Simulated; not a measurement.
## ScAg (Pm-3m): phonons along a line and the smearing

Aim: see how the phonons of ScAg (Pm-3m) along the first symmetry line respond to the electronic smearing.

Calculated with an electronic-structure code; DFT PBEsol, scalar-relativistic, plane waves, PAW; PAW set soft_1.

This is a report of a sequence of runs, with most program output left out.

## (1) Starting point

Symmetry: Pm-3m, No. 221, cubic system. The conventional cell has a = 3.412 Å, b = 3.412 Å, c = 3.412 Å, α = 90.00°, β = 90.00°, γ = 90.00°. Nearest to Sc lie 8 Ag at 2.95 Å. Nearest to Ag lie 8 Sc at 2.95 Å. Farther neighbours are not listed.

## (2) Relaxation

Lattice constant and positions set the bands and the force constants, so the cell is relaxed first.

The input, input.yaml:

```yaml
crystal:
  lattice:
    - [3.412, 0.0, 0.0]
    - [0.0, 3.412, 0.0]
    - [0.0, 0.0, 3.412]
  atoms:
    - { symbol: Sc, position: [0.5, 0.5, 0.5] }
    - { symbol: Ag, position: [0.0, 0.0, 0.0] }
kpoints:
  mp_grid: { grid: [8, 8, 8] }
hamiltonian:
  xc: pbesol
  pseudopotentials: { kind: paw, paw: { folder: soft_1 }, xc_functional: pbe }
scf:
  occupations: { method: gaussian, width: 0.1 }
output:
  forces: true
  stress: true
  eigenvalues: true
  write_density: true
  write_potential: true
  elf: true
  volumetric_format: npy
relax:
  adjacent_minimum: "off"
  f_tol: 0.005
  max_steps: 80
  cell: { stress_tol: 0.05 }
```

Run with:

```bash
> dft run input.yaml --threads 4 --pin off --max-ram 12288MiB --backend cpu --events-out ev --progress --plain --runs-dir out
```

Elapsed: 2.3 s, on 4 threads of Arm Neoverse V2, shared host; peak memory 0.35 GiB.

The steps of the relaxation:

| step | energy less that of the first step (eV) | largest force component (eV/Å) | pressure (GPa) | volume (Å³) |
| --- | --- | --- | --- | --- |
| 1 | 0.0000 | 0.0000 | -2.43 | 39.72 |
| 2 | -0.0017 | 0.0000 | 2.47 | 37.66 |
| 3 | -0.0087 | 0.0000 | -0.12 | 38.67 |
| 4 | -0.0088 | 0.0000 | -0.01 | 38.63 |
| 5 | -0.0085 | 0.0000 | 0.00 | 38.63 |

The log counts 1 steps on a newly chosen plane-wave basis, not all of them marked here; energy and pressure can jump at such steps.

| conventional cell, symmetrised | before | after | change |
| --- | --- | --- | --- |
| a (Å) | 3.412 | 3.380 | -0.9 % |
| b (Å) | 3.412 | 3.380 | -0.9 % |
| c (Å) | 3.412 | 3.380 | -0.9 % |
| volume (Å³/atom) | 19.86 | 19.31 | -2.8 % |

Final coordinates:

```xyz
2
Lattice="3.3803 0.0000 0.0000 0.0000 3.3803 0.0000 0.0000 0.0000 3.3803" Properties=species:S:1:pos:R:3 pbc="T T T"
Sc    1.6902    1.6902    1.6902
Ag    0.0000    0.0000    0.0000
```

Numbers from this step:

- pressure: -0.002230 GPa
- volume per atom: 19.31 Å³/atom
- metallic on mesh: yes
- gap on the k-mesh: 0 eV

Valence density in the ac plane at fractional y = 0.500, with atoms of Sc within 0.2 Å of it. It is the smooth field of the valence electrons, not physical close to the nuclei.

Values in e/Å³, 14 rows by 14 columns, each cell a mean:
```
0.2 0.2 0.1 0.1 0.1 0.1 0.1 0.1 0.1 0.1 0.1 0.1 0.1 0.2
0.2 0.1 0.1 0.1 0.1 0.1 0.1 0.1 0.1 0.1 0.1 0.1 0.1 0.1
0.1 0.1 0.1 0.1 0.2 0.2 0.3 0.3 0.3 0.2 0.2 0.1 0.1 0.1
0.1 0.1 0.1 0.2 0.3 0.7 1.2 1.4 1.1 0.6 0.3 0.2 0.1 0.1
0.1 0.1 0.1 0.2 0.7 2.1 3.6 4.2 3.4 1.7 0.6 0.2 0.1 0.1
0.1 0.1 0.1 0.3 1.4 4.1 6.6 7.4 6.3 3.4 1.1 0.3 0.1 0.1
0.1 0.1 0.1 0.4 1.7 5.0 7.6 8.5 7.4 4.2 1.4 0.3 0.1 0.1
0.1 0.1 0.1 0.4 1.5 4.3 6.8 7.6 6.6 3.6 1.2 0.3 0.1 0.1
0.1 0.1 0.1 0.3 0.8 2.5 4.3 5.0 4.1 2.1 0.7 0.2 0.1 0.1
0.1 0.1 0.1 0.2 0.4 0.8 1.5 1.7 1.4 0.7 0.3 0.2 0.1 0.1
0.1 0.1 0.1 0.1 0.2 0.3 0.4 0.4 0.3 0.2 0.2 0.1 0.1 0.1
0.1 0.1 0.1 0.1 0.1 0.1 0.1 0.1 0.1 0.1 0.1 0.1 0.1 0.1
0.2 0.2 0.1 0.1 0.1 0.1 0.1 0.1 0.1 0.1 0.1 0.1 0.1 0.2
0.2 0.2 0.1 0.1 0.1 0.1 0.1 0.1 0.1 0.1 0.1 0.1 0.2 0.2
```
Columns run along a (3.4 Å), rows up along c (3.4 Å). Atoms in or near the plane, at fractional coordinates: Sc at (0.50, 0.50).

Electrostatic potential energy in the ac plane at fractional y = 0.500, with atoms of Sc within 0.2 Å of it. With pseudopotentials it is smooth inside the atoms' cores, unlike the true potential.

Values in eV, 14 rows by 14 columns, each cell a mean:
```
 17  17  16  16  15  14  13  13  13  14  15  16  16  17
 17  16  16  15  13  11  10  10  10  12  14  15  16  16
 16  16  15  13  10   6   3   2   3   7  11  13  15  16
 16  15  13  10   4  -4 -11 -13 -10  -2   6  11  14  15
 15  14  11   6  -5 -19 -29 -32 -28 -16  -2   7  12  14
 14  13  10   2 -13 -31 -42 -44 -41 -28 -10   3  10  13
 14  13   9   0 -17 -36 -44 -44 -44 -32 -13   2  10  13
 14  13   9   1 -14 -32 -42 -44 -42 -29 -11   3  10  13
 15  14  11   5  -7 -22 -32 -36 -31 -19  -4   6  11  14
 15  15  13   9   3  -7 -14 -17 -13  -5   4  10  13  15
 16  16  14  13   9   5   1   0   2   6  10  13  15  16
 16  16  16  14  13  11   9   9  10  11  13  15  16  16
 17  17  16  16  15  14  13  13  13  14  15  16  16  17
 17  17  16  16  15  15  14  14  14  15  16  16  17  17
```
Columns run along a (3.4 Å; values clipped at the 3rd and 97th percentile), rows up along c (3.4 Å). Atoms in or near the plane, at fractional coordinates: Sc at (0.50, 0.50).

ELF in the ac plane at fractional y = 0.500, with atoms of Sc within 0.2 Å of it. It is the smooth field of the valence electrons, not physical close to the nuclei.

Ten even steps from '_' (0.05) to '@' (0.70):
```
==========--::..____..::--========
========--::..________..::--======
======--::________________::--====
====--::____..::----::..____::--==
==--::____::**%%%%%%%%**::____::--
--::..__..**@@@@@@@@@@@@**..__..::
::..____::%%@@%%++++%%@@%%::____..
..______--%%@@++____++@@%%--______
..______--%%@@++____++@@%%--______
::..____::%%@@%%++++%%@@%%::____..
--::..__..**@@@@@@@@@@@@**..__..::
==--::____::**%%%%%%%%**::____::--
====--::____..::----::..____::--==
======--::________________::--====
========--::..________..::--======
==========--::..____..::--========
--==========--::....::--==========
```
Columns run along a (3.4 Å), rows up along c (3.4 Å). Atoms in or near the plane, at fractional coordinates: Sc at (0.50, 0.50).

The largest force is now zero by symmetry and the largest stress component 0.0022 GPa, small enough for phonons.

## (3) Wavevectors along a line: Fermi–Dirac smearing of 0.1 eV

The smearing blurs the Fermi surface that screens the phonons; a Fermi–Dirac width is an electronic temperature.

The input, input.yaml:

```yaml
crystal:
  lattice:
    - [3.3803412408, 0.0, 0.0]
    - [0.0, 3.3803412408, 0.0]
    - [0.0, 0.0, 3.3803412408]
  atoms:
    - { symbol: Sc, position: [0.5, 0.5, 0.5] }
    - { symbol: Ag, position: [0.0, 0.0, 0.0] }
kpoints:
  mp_grid: { grid: [16, 16, 16] }
hamiltonian:
  xc: pbesol
  pseudopotentials: { kind: paw, paw: { folder: soft_1 }, xc_functional: pbe }
scf:
  occupations: { method: fermi_dirac, width: 0.1 }
output:
  eigenvalues: true
phonons:
  method: dfpt
  qpoints:
    - [0, 0, 0]
    - [0.0, 0.0625, 0.0]
    - [0.0, 0.1875, 0.0]
    - [0.0, 0.3125, 0.0]
    - [0.0, 0.4375, 0.0]
```

The job ended after 3.9 min (4 threads; peak memory 2.4 GiB).

Each wavevector solved by linear response. Table of frequency by |q| along the line:

```csv
|q| along the line (Å⁻¹),mode 1 (cm⁻¹),mode 2 (cm⁻¹),mode 3 (cm⁻¹),mode 4 = mode 5 (cm⁻¹),mode 6 (cm⁻¹)
0.000,0,0,0,169,169
0.116,16.8,16.8,25.6,168,170
0.348,49.0,49.0,67.6,165,182
0.581,74.8,74.8,85.8,158,204
0.813,86.9,90.5,90.5,151,222
```

## (4) Wavevectors along a line: Fermi–Dirac smearing of 0.25 eV

input.yaml: that of step 3 with these lines changed.

```diff
@@ -14,3 +14,3 @@
 scf:
-  occupations: { method: fermi_dirac, width: 0.1 }
+  occupations: { method: fermi_dirac, width: 0.25 }
 output:
```

Wider smearing eases the sum over k-points of a metal but moves the result away from its zero-temperature value.

Run time: 4.4 min. Hardware: 4 threads; peak memory 2.7 GiB.

Each wavevector solved by linear response. Table of frequency by |q| along the line:

```csv
|q| along the line (Å⁻¹),mode 1 (cm⁻¹),mode 2 (cm⁻¹),mode 3 (cm⁻¹),mode 4 = mode 5 (cm⁻¹),mode 6 (cm⁻¹)
0.000,0,0,0,171,171
0.116,16.8,16.8,25.1,170,172
0.348,49.0,49.0,66.2,167,182
0.581,75.5,75.5,84.2,160,202
0.813,86.7,91.8,91.8,154,220
```

Against step 3 (now smearing width 0.25 eV), the free energy moves by -79.6 meV an atom.

## (5) Phonons along a line: Fermi–Dirac smearing of 0.04 eV

input.yaml: that of step 4 with these lines changed.

```diff
@@ -14,3 +14,3 @@
 scf:
-  occupations: { method: fermi_dirac, width: 0.25 }
+  occupations: { method: fermi_dirac, width: 0.04 }
 output:
```

Narrower smearing comes nearer the zero-temperature value but asks more of the mesh.

The job ended after 3.7 min (4 threads; peak memory 2.4 GiB).

Each wavevector solved by linear response. Frequency against |q| along the line:

```
|q| along the line (Å⁻¹)  mode 1 (cm⁻¹)  mode 2 (cm⁻¹)  mode 3 (cm⁻¹)  mode 4 = mode 5 (cm⁻¹)  mode 6 (cm⁻¹)
                   0.000              0              0              0                     168            168
                   0.116           16.8           16.8           25.9                     168            170
                   0.348           49.4           49.4           67.9                     164            183
                   0.581           75.0           75.0           86.5                     158            204
                   0.813           87.4           90.0           90.0                     150            219
```

Against step 3 (now smearing width 0.04 eV), the free energy moves by +11.3 meV an atom.

## (6) Phonons along a line: Methfessel–Paxton smearing of 0.2 eV

The smearing blurs the Fermi surface that screens the phonons; a Methfessel–Paxton width blurs it less than a thermal one.

input.yaml: that of step 5 with these lines changed.

```diff
@@ -14,3 +14,3 @@
 scf:
-  occupations: { method: fermi_dirac, width: 0.04 }
+  occupations: { method: methfessel_paxton, width: 0.2 }
 output:
```

Wall time 3.9 min (4 threads); peak memory 2.4 GiB; 15 min of CPU time.

Each wavevector solved by linear response. Table of frequency by |q| along the line:

| \|q\| along the line (Å⁻¹) | mode 1 (cm⁻¹) | mode 2 (cm⁻¹) | mode 3 (cm⁻¹) | mode 4 = mode 5 (cm⁻¹) | mode 6 (cm⁻¹) |
| --- | --- | --- | --- | --- | --- |
| 0.000 | 0 | 0 | 0 | 168 | 168 |
| 0.116 | 16.9 | 16.9 | 26.0 | 168 | 170 |
| 0.348 | 49.6 | 49.6 | 68.2 | 164 | 183 |
| 0.581 | 74.9 | 74.9 | 87.1 | 158 | 206 |
| 0.813 | 88.1 | 90.0 | 90.0 | 150 | 220 |

Against step 3 (now occupations Methfessel-Paxton and smearing width 0.2 eV), the free energy moves by +13.8 meV an atom.

## (7) The lowest branch at each setting

The lowest frequency by |q| along the line:

```csv
|q| along the line (Å⁻¹),"fermi dirac 0.1 eV, k 16x16x16 (cm⁻¹)","fermi dirac 0.25 eV, k 16x16x16 (cm⁻¹)","fermi dirac 0.04 eV, k 16x16x16 (cm⁻¹)","methfessel paxton 0.2 eV, k 16x16x16 (cm⁻¹)"
0.000,0,0,0,0
0.116,16.8,16.8,16.8,16.9
0.348,49.0,49.0,49.4,49.6
0.581,74.8,75.5,75.0,74.9
0.813,86.9,86.7,87.4,88.1
```

## (8) Results

- phonon run of the rows without a label of their own: PBEsol, k 16×16×16
- lowest branch at the last solved point, Fermi–Dirac 0.1 eV: 86.9 cm⁻¹ at |q| = 0.813 Å⁻¹
- lowest branch at the last solved point, Fermi–Dirac 0.25 eV: 86.7 cm⁻¹ at |q| = 0.813 Å⁻¹
- lowest branch at the last solved point, Fermi–Dirac 0.04 eV: 87.4 cm⁻¹ at |q| = 0.813 Å⁻¹
- lowest branch at the last solved point, Methfessel–Paxton 0.2 eV: 88.1 cm⁻¹ at |q| = 0.813 Å⁻¹

What this shows: No branch softens by more than 4 % of the top frequency as the smearing narrows, so no anomaly that hangs on the smearing shows at these points. The line holds 5 wavevectors, so a narrow dip between them would be missed. Between Fermi–Dirac 0.25 eV and Fermi–Dirac 0.04 eV the largest change, with modes counted by rank of frequency, is in mode 4 at |q| = 0.813 Å⁻¹, from 154 to 150 cm⁻¹. Where branches cross, a count by rank can hide a softening. At the narrowest width the k mesh may not resolve the Fermi surface, so part of the change can be mesh noise. The PAW files were made for PBE; under other functionals the run regenerates their frozen core.

[Logs are printed without paths, hosts, clocks, repeated set-up lines and the standing remarks that a program may print on its own settings, such as how far it seeks lower states.]

[Hosts, paths, dates, database ids (printed as entryN), source tags and the programs' standing remarks are cut or masked in the printed files.]
